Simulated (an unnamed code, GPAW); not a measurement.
## Energy-loss spectra of HfS2 (model structure) at finite momentum

What would EELS show for HfS2 (model structure) at finite q? The cell was made here by substitution or stacking, whether or not such a phase is known. The cell is first relaxed with the unnamed code.

Method: DFT, RPBE, plane-wave PAW (GPAW data sets), scalar-relativistic, RPA, finite momentum transfer, in GPAW 26.7.0.

### Step 1. The starting structure

The cell holds 3 atoms: 1 Hf and 2 S. Cell: a = 3.549 Å, b = 3.549 Å, c = 29.615 Å, α = 90.0°, β = 90.0°, γ = 60.0°. All Ti replaced by Hf in a single layer of TiS2. Vacuum lies along c. The height across the vacuum is the one that the program set for its solve, not the one typed.

As a file:

```cif
data_structure
_symmetry_space_group_name_H-M 'P 1'
_symmetry_Int_Tables_number 1
_cell_length_a 3.5495
_cell_length_b 3.5495
_cell_length_c 29.6148
_cell_angle_alpha 90.000
_cell_angle_beta 90.000
_cell_angle_gamma 59.997
_cell_volume 323.11
loop_
_atom_site_label
_atom_site_type_symbol
_atom_site_fract_x
_atom_site_fract_y
_atom_site_fract_z
_atom_site_occupancy
Hf1 Hf 0.00000 0.00000 0.31755 1
S2 S 0.33278 0.33279 0.36658 1
S3 S 0.66604 0.66604 0.26841 1
```

### Step 2. Relaxation

Spectra hang on bond lengths, so the cell is first brought to its minimum.

This step: DFT, RPBE, plane-wave PAW, default files, scalar-relativistic, relaxation (unnamed code).

input.yaml

```yaml
crystal:
  lattice:
    - [3.5494547569, 1.8e-09, 0.0]
    - [1.77486281, 3.0738397936, 0.0]
    - [0.0, 0.0, 18.80506101]
  atoms:
    - { symbol: Hf, position: [0.0, 0.0, 0.50008804] }
    - { symbol: S, position: [0.33278501, 0.33278501, 0.57730387] }
    - { symbol: S, position: [0.66604039, 0.66604039, 0.42269613] }
  periodic: [true, true, false]
kpoints:
  mp_grid: { grid: [7, 7, 1] }
scf:
  occupations: { method: fermi_dirac, width: 0.05 }
hamiltonian:
  xc: rpbe
output:
  forces: true
  stress: true
relax:
  f_tol: 0.02
  max_steps: 50
  cell: {}
```

The run is started by

```
$ dft run input.yaml --threads 1 --pin off --max-ram 4096MiB --backend cpu --events-out ev --progress --plain --runs-dir out
```

Numbers of over 12 decimals in the logs are rounded to 6 here.

Log:

```text
[...]
F+E_penalty+E_count = -17549.65404850 eV   max|allowed force component| = 1.132e-2 eV/Å   (the final SCF, on the basis selected at the relaxed cell)
  cell:  # Å, volume = 349.1957 Å³
    - [3.689901, -8.028038108836036e-5, 0]
    - [1.845022, 3.195507, 0]
    - [0, 0, 29.614816]
  atoms:
    - { symbol: Hf, position: [-0.000299733, -0.000299733, 0.317513] }
    - { symbol: S, position: [0.332895, 0.332895, 0.366322] }
    - { symbol: S, position: [0.666230, 0.666230, 0.268703] }
[key lines of the parts left out:]
SCF converged after 9 iterations
Free energy (F): -17549.654048 eV
Fermi energy:    -5.702646 eV
P = ½ c Tr σ = 0.0148 N/m
```

Elapsed: 57 s, on 1 thread of Arm Neoverse V1, shared host; peak memory 0.48 GiB.

With the open boundary the program solves in a cell lengthened to 29.6 Å along the normal; volumes below are of that cell.

Step by step:

```csv
step,energy less that of the first step (eV),largest force component (eV/Å),volume (Å³)
1,0.0000,0.7200,323.11
2,-0.1329,0.3089,347.28
3,-0.1366,0.1599,353.45
4,-0.1416,0.0117,349.20
5*,-0.1426,0.0113,349.20
```

Relaxation steps marked * repeat the geometry before them on a plane-wave basis chosen anew for their cell, so energy and pressure can jump there.

The run keeps the 2 symmetry operations that it works with, so distortions that break them were not tested.

```csv
cell as run,before,after,change
a (Å),3.549,3.690,+4.0 %
b (Å),3.549,3.690,+4.0 %
```

The relaxed structure:

```xyz
3
Lattice="3.6899 -0.0001 0.0000 1.8450 3.1955 0.0000 0.0000 0.0000 29.6148" Properties=species:S:1:pos:R:3
Hf   -0.0017   -0.0010    9.4031
S     1.8425    1.0637   10.8486
S     3.6875    2.1289    7.9576
```

The relaxation ends with a largest force component of 0.011 eV/Å.

### Step 3. Ground state

The self-consistent density comes first; it also tells whether there is a gap, which decides the occupations and the need for a Drude term.

This step: DFT, RPBE, plane-wave PAW (GPAW data sets), scalar-relativistic, ground state (GPAW 26.7.0).

The cell differs from the one that the last finished run ended in (c 29.615 → 18.805 Å).

gs.py

```python
from ase import Atoms
from ase.dft.bandgap import bandgap
from gpaw import GPAW, PW, FermiDirac

atoms = Atoms(['Hf', 'S', 'S'],
              cell=[[3.689900151085, -0.000081285413, 0.000000000000],
                    [1.845020470776, 3.195506625561, 0.000000000000],
                    [0.000000000000, 0.000000000000, 18.805061010000]],
              scaled_positions=[[0.999700267300, 0.999700267300, 0.500000000000],
                                [0.333033600633, 0.333033600633, 0.576866898300],
                                [0.666366933967, 0.666366933967, 0.423133101700]],
              pbc=[True, True, False])
atoms.calc = GPAW(mode=PW(400), xc='RPBE', kpts={'size': (7, 7, 1), 'gamma': True},
                  occupations=FermiDirac(0.05), maxiter=150, txt='gs.txt')
print('energy (eV)', atoms.get_potential_energy())
print('Fermi level (eV)', atoms.calc.get_fermi_level())
print('valence electrons', atoms.calc.get_number_of_electrons())
print('gap (eV)', bandgap(atoms.calc, output=None)[0])
print('direct gap (eV)', bandgap(atoms.calc, direct=True, output=None)[0])
atoms.calc.write('gs.gpw')
```

The run is started by

```
$ OMP_NUM_THREADS=1 python gs.py
```

Log:

```text
__  _  _
 | _ |_)|_||  |
 |__||  | ||/\| - 26.7.0

Versions:
  Python: 3.12.14
  ASE:    3.29.0
  Numpy:  2.5.5
  Scipy:  1.18.1
  Libxc:  7.0.0

Input parameters:
  mode=PW(ecut=400.0),
  kpts=MonkhorstPack(size=(7, 7, 1), gamma=True),
  maxiter=150,
  occupations=Occupations(name='fermi-dirac', width=0.05, fixmagmom=False),
  xc=XC(name='RPBE')

Diagonalizing LCAO Hamiltonian
Converting LCAO to pw mode

[...]
|         17 |         2.780 |     0.000 |
|         18 |         3.158 |     0.000 |

Gap: 1.491 eV
Transition (v -> c):
  (s=0, k=0, n=11, [0.00, 0.00, 0.00]) -> (s=0, k=15, n=12, [0.43, 0.43, 0.00])
Direct/indirect transitions are different
Direct gap: 2.151 eV
Transition at: (s=0, k=0, n=11, [0.00, 0.00, 0.00])
vacuum-level: 3.529  # V

--- standard output ---
energy (eV) -19.492836
Fermi level (eV) -2.185885
valence electrons 24.0
gap (eV) 1.490603
direct gap (eV) 2.151023
[key lines of the parts left out:]
Converged in 14 steps
Free energy:     -19.492836
dipole moment: (20.062989, 11.582783, -0.000075)  # |e|*Ang
```

This step gave:

- energy: -19.49 eV
- Fermi energy: -2.186 eV
- gap on the k-mesh: 1.491 eV
- direct gap on the mesh: 2.151 eV
- electrons: 24

There is a gap, 1.49 eV on this mesh (points off the mesh can give less).

### Step 4. Bands for the response

The response needs many more empty bands than the density does.

This step: DFT, RPBE, plane-wave PAW (GPAW data sets), scalar-relativistic, bands at fixed density (GPAW 26.7.0).

nscf.py

```python
from ase.dft.bandgap import bandgap
from gpaw import GPAW, FermiDirac

calc = GPAW('gs.gpw').fixed_density(kpts={'size': (20, 20, 1), 'gamma': True}, nbands=55, convergence={'bands': 49},
                                    occupations=FermiDirac(0.001), txt='nscf.txt')
print('gap (eV)', bandgap(calc, output=None)[0])
print('direct gap (eV)', bandgap(calc, direct=True, output=None)[0])
print('top band over the Fermi level (eV)', min(calc.get_eigenvalues(kpt=k)[48] for k in range(len(calc.get_ibz_k_points()))) - calc.get_fermi_level())
calc.write('full.gpw', mode='all')
```

The run is started by

```
$ OMP_NUM_THREADS=1 python nscf.py
```

Log:

```text
Diagonalizing LCAO Hamiltonian
Converting LCAO to pw mode
convergence criteria:
- Maximum integral of absolute [eigenst]ate change: 4e-08 eV^2 / valence electron
maximum number of iterations: 150

SCF iterations
|iter     |      energy | eigst |  dens |
|iter:   1||             | +3.41 |       |
|iter:   2||             | +2.09 |       |
|iter:   3||             | +1.18 |       |
[...]
|iter:  14||             | -6.88 |       |
|iter:  15||             | -7.33 |       |
|iter:  16||             | -7.75c|       |
SCF steps: 16
  __  _  _
 | _ |_)|_||  |
 |__||  | ||/\| - 26.7.0

Versions:
  Python: 3.12.14
  ASE:    3.29.0
  Numpy:  2.5.5
  Scipy:  1.18.1
  Libxc:  7.0.0

Input parameters:
  mode=PW(ecut=400.0),
  convergence={'bands': 49},
  gpts=array([18, 18, 90]),
  kpts=MonkhorstPack(size=(20, 20, 1), gamma=True),
  maxiter=150,
  nbands=55,
  occupations=Occupations(name='fermi-dirac', width=0.001, fixmagmom=False),
  parallel={},
  xc=XC(name='RPBE')

--- standard output ---
gap (eV) 1.460431
direct gap (eV) 2.151023
top band over the Fermi level (eV) 17.490003
```

This step gave:

* gap on the k-mesh: 1.460 eV

### Step 5. Loss at finite momentum

The inverse dielectric function at finite momentum is what electrons and inelastic X-rays measure.

This step: DFT, RPBE, plane-wave PAW (GPAW data sets), scalar-relativistic, RPA, finite momentum transfer (GPAW 26.7.0).

eels.py

```python
import numpy as np
from gpaw.response.df import DielectricFunction

df = DielectricFunction('full.gpw', frequencies={'type': 'nonlinear', 'domega0': 0.03, 'omega2': 8},
                        ecut=30,
                        eta=0.2,
                        nbands=49,
                        truncation='2D',
                        txt='df.txt')
for i, q_c in enumerate([[0.0000000000, 0.0500000000, 0.0000000000], [0.0000000000, 0.1000000000, 0.0000000000], [0.0000000000, 0.2000000000, 0.0000000000], [0.0000000000, 0.3500000000, 0.0000000000], [0.0000000000, 0.5000000000, 0.0000000000]]):
    df.get_eels_spectrum(xc='RPA', q_c=np.array(q_c), filename=f'eels_{i}.csv')
```

The run is started by

```
$ OMP_NUM_THREADS=1 python eels.py
```

Log:

```text
Using integrator: PointIntegrator
NonLinearFrequencyDescriptor(from 0.000 to 83.625 eV, 524 points)
Nonperiodic BCs:  [False False  True]
Using integrator: PointIntegrator
NonLinearFrequencyDescriptor(from 0.000 to 83.625 eV, 524 points)
Nonperiodic BCs:  [False False  True]

Calculating chi0 body with:
    Ground state adapter containing:
    Number of spins: 1
    Number of kpoints: 400
    Number of irreducible kpoints: 111
    Number of completely occupied states: 12
    Number of partially occupied states: 12

    Linear response parametrization:
    q_c: [0.0, 0.05, 0.0]
    Number of frequency points: 524
    Planewave cutoff: 30.0
    Number of bands: 49
    Number of planewaves: 89
    Broadening (eta): 0.2

Integrating chi0 body.

Symmetries of q_c:
    Direct symmetries (Uq -> q): 1
    Indirect symmetries (TUq -> q): 0
In total 1 allowed symmetries.

  ( 1  0  0)
  ( 0  1  0)
  ( 0  0  1)

400 groups of equivalent kpoints. 0.0% reduction.

Integral kind: spectral function
```

This step gave:

- centre of weight of the strongest loss peak in the window: 9.547 eV

The momentum lies along (0.00, 1.00, 0.00); shown as far as the bands summed reach, 17 eV; for a sheet the height is as the program scales it. Loss function −Im 1/ε(q,E) against energy loss; read off at these points:

```csv
energy loss (eV),q = 0.10 Å⁻¹,q = 0.20 Å⁻¹,q = 0.39 Å⁻¹,q = 0.69 Å⁻¹,q = 0.98 Å⁻¹
0.00,0,0,0,0,0
0.50,0.00479,0.00215,9.8e-4,5.9e-4,4.2e-4
1.00,0.0108,0.00474,0.00215,0.00132,9.4e-4
1.50,0.0205,0.00875,0.00408,0.00270,0.00189
2.00,0.0469,0.0195,0.0106,0.00745,0.00558
2.50,0.140,0.0498,0.0190,0.0158,0.00956
3.00,0.376,0.122,0.0324,0.0170,0.0124
3.30,0.606,0.198,0.0482,0.0217,0.0129
3.50,0.530,0.247,0.0615,0.0264,0.0147
4.00,0.322,0.192,0.101,0.0319,0.0232
4.50,0.267,0.139,0.0856,0.0420,0.0363
5.00,0.248,0.130,0.0843,0.0708,0.0555
5.50,0.365,0.155,0.0751,0.0697,0.0456
6.00,0.444,0.192,0.0966,0.0615,0.0459
6.50,0.631,0.288,0.139,0.0711,0.0509
7.00,0.742,0.322,0.147,0.0797,0.0702
7.50,0.934,0.391,0.171,0.0917,0.0760
8.00,0.982,0.441,0.197,0.111,0.0844
8.50,0.993,0.498,0.217,0.121,0.0819
9.00,1.10,0.558,0.253,0.144,0.0994
9.50,1.11,0.630,0.311,0.170,0.112
10.00,1.30,0.751,0.360,0.173,0.114
10.31,1.41,0.854,0.411,0.194,0.123
10.50,1.34,0.919,0.446,0.206,0.128
10.81,1.20,0.960,0.469,0.211,0.117
11.00,1.08,0.937,0.457,0.210,0.116
11.50,0.755,0.777,0.436,0.212,0.128
12.00,0.647,0.666,0.398,0.212,0.134
12.50,0.657,0.620,0.395,0.214,0.145
13.00,0.607,0.615,0.425,0.238,0.153
13.50,0.637,0.623,0.464,0.264,0.178
14.00,0.643,0.655,0.491,0.312,0.212
14.50,0.604,0.647,0.509,0.313,0.221
14.59,0.591,0.636,0.511,0.316,0.222
15.00,0.556,0.598,0.492,0.335,0.217
15.25,0.571,0.585,0.482,0.348,0.208
15.50,0.579,0.615,0.492,0.339,0.202
16.00,0.536,0.622,0.487,0.301,0.195
16.50,0.431,0.543,0.479,0.281,0.195
17.00,0.362,0.478,0.467,0.318,0.214
```

### Step 6. Results

```yaml
centre_of_weight_of_the_strongest_loss_peak_in_the_window: 9.55 eV
```

**Reading.** At q = 0.10 Å⁻¹ the loss function has distinct maxima near 3.3 eV and 10.3 eV. Heights and fine structure depend on the k-mesh and the broadening typed. Spin-orbit coupling is left out although heavy atoms are present. The window ends at 17 eV, and stronger loss can lie above it. Excitons are missing, and the RPBE gap sets the onset of loss too low as a rule.

[Machine, clock and banner lines and Python warnings are left out of the logs.]

[Logs are printed without paths, hosts, clocks, repeated set-up lines and the standing remarks that a program may print on its own settings, such as how far it seeks lower states.]

[Hosts, paths, dates, database ids (printed as entryN), source tags and the programs' standing remarks are cut or masked in the printed files.]
